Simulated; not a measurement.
# The self-interstitial Br_i (4-fold void) in CsBr (Pm-3m) at charge +1

One charge state (+1) of a self-interstitial in CsBr (Pm-3m), run in a cell of 54 host atoms with 1 Br put in.

Program: an electronic-structure code. Level of theory: plane-wave PAW DFT, PBEsol; relaxation and single points of a defect supercell at fixed charge in a uniform background. Results are calculated unless marked as measured.

Report form: the programs' logs are mostly left out.

## (1) Set-up

The cell holds 55 atoms: 27 Cs and 28 Br. Cell: a = 12.728 Å, b = 12.728 Å, c = 12.728 Å, α = 90.0°, β = 90.0°, γ = 90.0°. It derives from CsBr (space group Pm-3m). Nearest the centre at fractional (0.667, 0.167, 0.750): Br55 at 0.00 Å, Cs47 at 2.37 Å, Br42 at 2.37 Å, Br24 at 2.37 Å, Cs41 at 2.37 Å, Cs43 at 3.82 Å, Br40 at 3.82 Å, Cs37 at 3.82 Å. The cell carries charge +1.

The host's dielectric constants go in as inputs: 2.98 for the electrons alone, 12.13 with the ions, from a response run on this crystal (DFPT, PBEsol) at that run's own cell.

The cell's shortest repeat is 12.7 Å.

## (2) Relaxing the atoms, PBEsol

Random displacements of about 0.05 Å break the site symmetry at the start, so that the relaxation can reach a distorted minimum if there is one. Forces are taken at one point at (¼, ¼, ¼). The cell holds 1 electron fewer than the neutral one, with a uniform background that keeps it neutral on the whole.

File qp1.relax/input.yaml:

```yaml
crystal:
  lattice:
    - [12.72793179, 0.0, 0.0]
    - [0.0, 12.72793179, 0.0]
    - [0.0, 0.0, 12.72793179]
  atoms:
    - { symbol: Cs, position: [0.0, 0.0, 0.0] }
    - { symbol: Br, position: [0.16666667, 0.16666667, 0.16666667] }
    - { symbol: Cs, position: [0.0, 0.0, 0.33333333] }
    - { symbol: Br, position: [0.16666667, 0.16666667, 0.5] }
    - { symbol: Cs, position: [0.0, 0.0, 0.66666667] }
    - { symbol: Br, position: [0.16666667, 0.16666667, 0.83333333] }
    - { symbol: Cs, position: [0.0, 0.33333333, 0.0] }
    - { symbol: Br, position: [0.16666667, 0.5, 0.16666667] }
    - { symbol: Cs, position: [0.0, 0.33333333, 0.33333333] }
    - { symbol: Br, position: [0.16666667, 0.5, 0.5] }
    - { symbol: Cs, position: [0.0, 0.33333333, 0.66666667] }
    - { symbol: Br, position: [0.16666667, 0.5, 0.83333333] }
    - { symbol: Cs, position: [0.0, 0.66666667, 0.0] }
    - { symbol: Br, position: [0.16666667, 0.83333333, 0.16666667] }
    - { symbol: Cs, position: [0.0, 0.66666667, 0.33333333] }
    - { symbol: Br, position: [0.16666667, 0.83333333, 0.5] }
    - { symbol: Cs, position: [0.0, 0.66666667, 0.66666667] }
    - { symbol: Br, position: [0.16666667, 0.83333333, 0.83333333] }
    - { symbol: Cs, position: [0.33333333, 0.0, 0.0] }
    - { symbol: Br, position: [0.5, 0.16666667, 0.16666667] }
    - { symbol: Cs, position: [0.33333333, 0.0, 0.33333333] }
    - { symbol: Br, position: [0.5, 0.16666667, 0.5] }
    - { symbol: Cs, position: [0.33333333, 0.0, 0.66666667] }
    - { symbol: Br, position: [0.5, 0.16666667, 0.83333333] }
    - { symbol: Cs, position: [0.33333333, 0.33333333, 0.0] }
    - { symbol: Br, position: [0.5, 0.5, 0.16666667] }
    - { symbol: Cs, position: [0.33333333, 0.33333333, 0.33333333] }
    - { symbol: Br, position: [0.5, 0.5, 0.5] }
    - { symbol: Cs, position: [0.33333333, 0.33333333, 0.66666667] }
    - { symbol: Br, position: [0.5, 0.5, 0.83333333] }
    - { symbol: Cs, position: [0.33333333, 0.66666667, 0.0] }
    - { symbol: Br, position: [0.5, 0.83333333, 0.16666667] }
    - { symbol: Cs, position: [0.33333333, 0.66666667, 0.33333333] }
    - { symbol: Br, position: [0.5, 0.83333333, 0.5] }
    - { symbol: Cs, position: [0.33333333, 0.66666667, 0.66666667] }
    - { symbol: Br, position: [0.5, 0.83333333, 0.83333333] }
    - { symbol: Cs, position: [0.66666667, 0.0, 0.0] }
    - { symbol: Br, position: [0.83333333, 0.16666667, 0.16666667] }
    - { symbol: Cs, position: [0.66666667, 0.0, 0.33333333] }
    - { symbol: Br, position: [0.83333333, 0.16666667, 0.5] }
    - { symbol: Cs, position: [0.66666667, 0.0, 0.66666667] }
    - { symbol: Br, position: [0.83333333, 0.16666667, 0.83333333] }
    - { symbol: Cs, position: [0.66666667, 0.33333333, 0.0] }
    - { symbol: Br, position: [0.83333333, 0.5, 0.16666667] }
    - { symbol: Cs, position: [0.66666667, 0.33333333, 0.33333333] }
    - { symbol: Br, position: [0.83333333, 0.5, 0.5] }
    - { symbol: Cs, position: [0.66666667, 0.33333333, 0.66666667] }
    - { symbol: Br, position: [0.83333333, 0.5, 0.83333333] }
    - { symbol: Cs, position: [0.66666667, 0.66666667, 0.0] }
    - { symbol: Br, position: [0.83333333, 0.83333333, 0.16666667] }
    - { symbol: Cs, position: [0.66666667, 0.66666667, 0.33333333] }
    - { symbol: Br, position: [0.83333333, 0.83333333, 0.5] }
    - { symbol: Cs, position: [0.66666667, 0.66666667, 0.66666667] }
    - { symbol: Br, position: [0.83333333, 0.83333333, 0.83333333] }
    - { symbol: Br, position: [0.666667, 0.166667, 0.75] }
  host:
    repeats: [3, 3, 3]
    atoms:
      - { symbol: Cs, position: [0.0, 0.0, 0.0] }
      - { symbol: Br, position: [0.5, 0.5, 0.5] }
total_charge: 1
basis:
  ecutwfc: 420
  xc_grid: 2
hamiltonian:
  xc: pbesol
  pseudopotentials: { kind: paw, paw: { folder: soft_1 }, xc_functional: pbe }
kpoints:
  mp_grid: { grid: [1, 1, 1], shift: [0.25, 0.25, 0.25] }
scf:
  occupations: { method: fixed }
  max_iter: 100
output:
  forces: true
  charged_corrections:
    epsilon: 2.98
    static_epsilon: 12.13
    defect_position: [0.666667, 0.166667, 0.75]
relax:
  f_tol: 0.02
  max_steps: 80
  random_displacement: { amplitude: 0.05, seed: 609 }
checkpoint:
  write: "../qp1.relax.run"
  compress: false
  write_wavefunctions: true
  write_every: 100000
```

Command:

```console
$ dft run input.yaml --threads 8 --pin off --max-ram 15073MiB --backend cpu --events-out ev --progress --plain --runs-dir out
```

It took 2.9 min on 8 threads of Arm Neoverse V2, shared host; peak memory 3.2 GiB.

Step by step:

```csv
step,energy less that of the first step (eV),largest force component (eV/Å)
1,0.0000,10.2017
2,-4.2106,4.4668
3,-6.6719,2.9350
4,-7.6806,1.6784
5,-8.1489,0.5897
6,-8.3992,0.1492
7,-8.4090,0.1750
8,-8.4255,0.0862
9,-8.4439,0.0414
10,-8.4551,0.1650
11,-8.4718,0.0622
12,-8.4738,0.0103
13,-8.4738,0.0099
14,-8.4740,0.0138
```

The atoms that moved most (Å, from the sites as typed, ahead of the random displacement, the mean shift of all atoms taken out):

```csv
atom,dx,dy,dz,length
Br55,-0.853,0.000,1.041,1.346
Br24,-1.199,0.000,-0.019,1.200
Cs41,0.113,-0.208,-0.228,0.329
Cs47,0.114,0.208,-0.228,0.329
Cs29,-0.035,0.209,-0.228,0.311
Cs23,-0.035,-0.209,-0.228,0.311
Cs37,0.114,-0.208,0.189,0.303
Cs43,0.113,0.208,0.189,0.303
```

The largest force component ends at 0.0138 eV/Å, within the tolerance of 0.02 eV/Å. The energy fell by 8.47 eV, counted from the randomly displaced start.

Neighbours of Br55 at the end:

```csv
atom,distance (Å)
Br24,2.468
Br42,2.887
Cs43,3.433
Cs37,3.433
Cs41,3.433
Cs47,3.433
Br22,4.350
Br36,4.350
Br30,4.350
Br20,4.350
```

Among the atoms that came to bonding distance: Br24–Br6 2.88 Å (from 4.24).

## (3) Single point

The relaxed structure is kept and the sampling changed to a 2×2×2 shifted mesh. This run also reports how far each state near the gap is spread.

The sampling is now a 2×2×2 shifted mesh.

File qp1.point/input.yaml:

```yaml
crystal:
  checkpoint: "../qp1.relax.run"
  host: checkpoint
total_charge: 1
basis:
  ecutwfc: 420
  xc_grid: 2
hamiltonian:
  xc: pbesol
  pseudopotentials: { kind: paw, paw: { folder: soft_1 }, xc_functional: pbe }
kpoints:
  mp_grid: { grid: [2, 2, 2], shift: [0.5, 0.5, 0.5] }
scf:
  occupations: { method: fermi_dirac, width: 0.01 }
  max_iter: 100
output:
  forces: true
  eigenvalues: true
  charged_corrections:
    epsilon: 2.98
    static_epsilon: 12.13
    defect_position: [0.666667, 0.166667, 0.75]
  eigenstates: { localisation: true }
  populations: true
  band_densities: [{ bands: [v1, v1] }, { bands: [c1, c1] }]
  write_density: true
  write_potential: true
  volumetric_format: npy
checkpoint:
  read: "../qp1.relax.run"
  write: "../qp1.point.run"
  compress: false
  write_wavefunctions: false
  write_every: 100000
```

It took 1.8 min on 8 threads; peak memory 9.1 GiB; 14 min of CPU time.

Under PBEsol at a 2×2×2 shifted mesh the largest force component on this structure is 0.01 eV/Å.

From eigenstates.tsv, first k-point; energies on the run's zero. The participation number counts the atoms that a state is spread over, of 55; bands count from 0.

```csv
spin,band,energy (eV),occupation,participation,largest share on,share
both,213,3.287,2.00,14.8,Br26,0.10
both,214,3.296,2.00,24.9,Br44,0.06
both,215,3.302,2.00,20.5,Br48,0.07
both,216,3.306,2.00,19.9,Br38,0.07
both,217,3.338,2.00,26.5,Br32,0.05
both,218,3.363,2.00,24.6,Br20,0.05
both,219,5.293,0.00,3.8,Br24,0.33
both,220,8.397,0.00,53.6,Br20,0.02
both,221,8.481,0.00,48.2,Cs19,0.03
both,222,8.554,0.00,47.1,Cs33,0.04
both,223,8.772,0.00,36.6,Cs19,0.05
```

Under PBEsol at the first k-point of a 2×2×2 shifted mesh, the highest filled state is spread over 25 of 55 atoms, and the lowest empty one, 1.93 eV above it, is spread over 4 of 55 atoms.

Löwdin populations of the atoms near the centre, and their excess over far atoms of the same element, which can also hold differences between inequivalent host sites (the log counts sites from 0):

```csv
atom,distance from the centre (Å),electrons,excess
Br55,1.35,7.104,-0.545
Br42,2.29,7.490,-0.160
Cs47,2.66,8.244,0.003
Cs41,2.67,8.244,0.003
Br24,3.48,7.103,-0.547
Br22,3.76,7.663,0.013
Br40,3.86,7.663,0.014
Cs43,4.10,8.244,0.003
```

Smooth density of the highest filled band in the ac plane at fractional y = 0.167, through the centre, with atoms of Br within 0.45 Å of it.

Ten even steps from '0' (-0.32 × 1e-2 Å⁻³) to '9' (3.49 × 1e-2 Å⁻³), each cell a mean:
```
000000000000000000000000000000000000
000000000000000000000000000000000000
000000000000000000000000000000000000
000000000000000000000000000000000000
000000000000000000000000000000000000
000000000000000000000000000000000000
000000000000000000000000000000000000
000000000000000000000000000000000000
000000000000000000000000000000000000
001111111110001111011110001111111110
011232134210011343134211011243123210
012584068411012695079521012585068421
012474156311012474056411012464167411
011222122110011221112110001121122210
001111011100000110001100000110011100
000000000000000000000000000000000000
000000000000000000000000000000000000
001111111100001111011110001111111110
011243123210011232123211011232133211
012584067411012595068421012584068421
012473167311012585068421012475056411
011121122110011232123210001222122110
000111111100001111011100000111011100
000000000000000000000000000000000000
```
Columns run along a (12.7 Å), rows up along c (12.7 Å). Atoms in or near the plane, at fractional coordinates: Br at (0.17, 0.16), Br at (0.17, 0.50), Br at (0.18, 0.83), Br at (0.50, 0.16), Br at (0.50, 0.50), Br at (0.41, 0.83), Br at (0.84, 0.16), Br at (0.84, 0.50), Br at (0.83, 0.83), Br at (0.60, 0.83).

Smooth density of the lowest empty band in the ac plane at fractional y = 0.167, through the centre, with atoms of Br within 0.45 Å of it.

Ten even steps from '0' (0.00 Å⁻³) to '9' (0.32 Å⁻³), each cell a mean:
```
000000000000000000000000000000000000
000000000000000000000000000000000000
000000011001220231023102200010000000
000121013002780394059129610131022100
000121012002560383048117510121012100
000000000000110120012001100000000000
000000000000000000000000000000000000
000000000000000000000000000000000000
000000000000000000000000000000000000
000000000000000000000000000000000000
000000000000000000000000000000000000
000000000000000000000000000000000000
000000000000000000000000000000000000
000000000000000000000000000000000000
000000000000000000000000000000000000
000000000000000000000000000000000000
000000000000000000000000000000000000
000000000000000000000000000000000000
000000000000000000000000000000000000
000000000000000000000000000000000000
000000000000000000000000000000000000
000000000000000000000000000000000000
000000000000000000000000000000000000
000000000000000000000000000000000000
```
Columns run along a (12.7 Å), rows up along c (12.7 Å). Atoms in or near the plane, at fractional coordinates: Br at (0.17, 0.16), Br at (0.17, 0.50), Br at (0.18, 0.83), Br at (0.50, 0.16), Br at (0.50, 0.50), Br at (0.41, 0.83), Br at (0.84, 0.16), Br at (0.84, 0.50), Br at (0.83, 0.83), Br at (0.60, 0.83).

Electrostatic potential energy in the ac plane at fractional y = 0.167, through the centre, with atoms of Br within 0.45 Å of it. With pseudopotentials it is smooth inside the atoms' cores, unlike the true potential.

Values in eV, 13 rows by 16 columns, each cell a mean:
```
  8   8   8   8   9   8   7   8   9   7   8   8   9   8   9   8
  9   5 -26 -26   5  -5 -35 -13  -3 -34 -17   6 -13 -34  -2   9
  9   4 -34 -34   4  -8 -44 -19  -6 -43 -23   5 -19 -43  -5   9
  8   8   7   7   8   7   5   7   8   5   7   8   8   6   8   8
  8   9   9   9   9   8   9   9   9   9   8   8   9   9   9   8
  9   7 -11  -4   9   9   9  -7 -15   6   9   9   3 -14   2   9
 10  -1 -50 -35   7  10   7 -34 -49   0  10   9 -15 -55 -17   9
  9   8  -2   2   9   9   9   4   1   8   9   9   6  -4   5   9
  8   9  10   9   8   7   8   9  10   9   7   8   9  10   9   8
  8   8   4   6   9   8   9   7   5   9   8   9   7   3   7   9
 10   0 -46 -32   7  10   7 -30 -44   1  10   9 -13 -51 -15   9
  9   5 -21 -11   8   9   8 -14 -24   5   9   9  -1 -24  -2   9
  8   9   9   9   9   8   9   9   9   9   8   9   9   9   9   8
```
Columns run along a (12.7 Å; values clipped at the 3rd and 97th percentile), rows up along c (12.7 Å). Atoms in or near the plane, at fractional coordinates: Br at (0.17, 0.16), Br at (0.17, 0.50), Br at (0.18, 0.83), Br at (0.50, 0.16), Br at (0.50, 0.50), Br at (0.41, 0.83), Br at (0.84, 0.16), Br at (0.84, 0.50), Br at (0.83, 0.83), Br at (0.60, 0.83).

## (4) A twin run

The first relaxation is repeated from another random start, with a change in its input.

File qp1.try0/input.yaml:

```yaml
crystal:
  lattice:
    - [12.72793179, 0.0, 0.0]
    - [0.0, 12.72793179, 0.0]
    - [0.0, 0.0, 12.72793179]
  atoms:
    - { symbol: Cs, position: [0.0, 0.0, 0.0] }
    - { symbol: Br, position: [0.16666667, 0.16666667, 0.16666667] }
[... 2 atom lines left out ...]
    - { symbol: Cs, position: [0.0, 0.0, 0.66666667] }
[... 5 atom lines left out ...]
    - { symbol: Cs, position: [0.0, 0.33333333, 0.66666667] }
[... 10 atom lines left out ...]
    - { symbol: Br, position: [0.5, 0.16666667, 0.5] }
[... 1 atom line left out ...]
    - { symbol: Br, position: [0.5, 0.16666667, 0.83333333] }
[... 12 atom lines left out ...]
    - { symbol: Cs, position: [0.66666667, 0.0, 0.0] }
[... 2 atom lines left out ...]
    - { symbol: Br, position: [0.83333333, 0.16666667, 0.5] }
    - { symbol: Cs, position: [0.66666667, 0.0, 0.66666667] }
    - { symbol: Br, position: [0.83333333, 0.16666667, 0.83333333] }
    - { symbol: Cs, position: [0.66666667, 0.33333333, 0.0] }
[... 3 atom lines left out ...]
    - { symbol: Cs, position: [0.66666667, 0.33333333, 0.66666667] }
    - { symbol: Br, position: [0.83333333, 0.5, 0.83333333] }
[... 6 atom lines left out ...]
    - { symbol: Br, position: [0.666667, 0.166667, 0.75] }
  host:
    repeats: [3, 3, 3]
    atoms:
      - { symbol: Cs, position: [0.0, 0.0, 0.0] }
      - { symbol: Br, position: [0.5, 0.5, 0.5] }
total_charge: 1
basis:
  ecutwfc: 420
  xc_grid: 2
hamiltonian:
  xc: pbesol
  pseudopotentials: { kind: paw, paw: { folder: soft_1 }, xc_functional: pbe }
kpoints:
  mp_grid: { grid: [1, 1, 1], shift: [0.25, 0.25, 0.25] }
scf:
  occupations: { method: fixed }
  max_iter: 100
output:
  forces: true
  charged_corrections:
    epsilon: 2.98
    static_epsilon: 12.13
    defect_position: [0.666667, 0.166667, 0.75]
relax:
  f_tol: 0.02
  max_steps: 40
  random_displacement: { amplitude: 0.05, seed: 707 }
  constraints:
    - { sites: [0, 1, 2, 3, 4, 5, 6, 7, 8, 9, 10, 11, 12, 13, 14, 15, 16, 17, 18, 19, 20, 21, 22, 24, 25, 26, 27, 28, 29, 30, 31, 32, 33, 34, 35, 36, 37, 38, 39, 42, 43, 44, 45, 47, 48, 49, 50, 51, 52, 53], fix: xyz }
```

Wall time 86 s (8 threads); peak memory 3 GiB.

The run converged with other settings, drawn as a test and not checked for convergence; the results below rest on the first set.

What was changed: neighbours alone relax (within 2.8 A).

Its energy stands 0.669 eV above that of the sound run.

From the caveats of place-levels on the PBEsol run of this state at a 2×2×2 shifted mesh, each cut to its opening words:

- charge +1: it parts from the run at its places by a charge that spreads by about 3.8 Å along one vector (2.2 Å or more is wide), by its potential at epsilon 2.98, taken [...]
- charge +1: its alignment with the host at atomic sites is doubtful: the mean over the far sites moves by -0.1078 eV from their farther parts to their nearer, more than [...]
- charge +1: the far atoms show a dipole or second moment of the defect's charge, for which the correction takes or leaves out 0.194 eV: further moments aren't read, and [...]
- charge +1: its displacements don't fall off away from the defect: farther atoms stand 0.015 Å off the host's places

## (5) Results

| Item | Value |
| --- | --- |
| charge | +1 |
| total moment | none, the run has no spin polarisation |
| energy gained in the first finished relaxation of this state as set up | 8.47 eV, from the start as set up |
| largest displacement from the places given at the start | 1.35 Å |
| neighbours of Br55 | Br 2.47, Br 2.89, Cs 3.43, Cs 3.43, Cs 3.43, Cs 3.43 Å |
| highest filled state at the first k-point | spread over 25 of 55 atoms |
| lowest empty state at the first k-point | 1.93 eV above it, spread over 4 of 55 atoms |

What this shows: At charge +1 the cell relaxes by 8.47 eV from its start (a figure that depends in part on that start) in its first finished relaxation; after the last one (PBEsol) atoms stand up to 1.35 Å from the places given at the start; at the first k-point the highest filled state is spread over 25 of 55 atoms and the lowest empty one lies 1.93 eV above it. place-levels (PBEsol) holds charge +1 at 0 μB, and puts (+1/0) at 1.47 eV above the valence top, with a gap of 4.45 eV. The energy fell by 8.474 eV from the randomly displaced start; against the sites as typed, Br55 ends farthest off, by 1.35 Å, once the mean shift is taken out. Br55 ends 1.35 Å from where it was put, so the defect's name tells the start alone. Against a neutral run at the same places, place-levels reads the difference in charge as wide (3.80 Å where it is widest against the cell, wide from 2.20 Å); the carrier so read can be that of either run. What this leaves open: PBEsol makes the gap too small and tends to spread out bound carriers; spin–orbit coupling, which can matter with heavy atoms, is left out.

[Logs are printed without paths, hosts, clocks, repeated set-up lines and the standing remarks that a program may print on its own settings, such as how far it seeks lower states.]

[Hosts, paths, dates, database ids (printed as entryN), source tags and the programs' standing remarks are cut or masked in the printed files.]

[A defect's name tells the site on which it was built; relaxed atoms can leave that site.]

[For some hosts the program warned that the k-mesh of the response run may be too coarse for force constants and the static dielectric constant; such warnings are not shown here.]
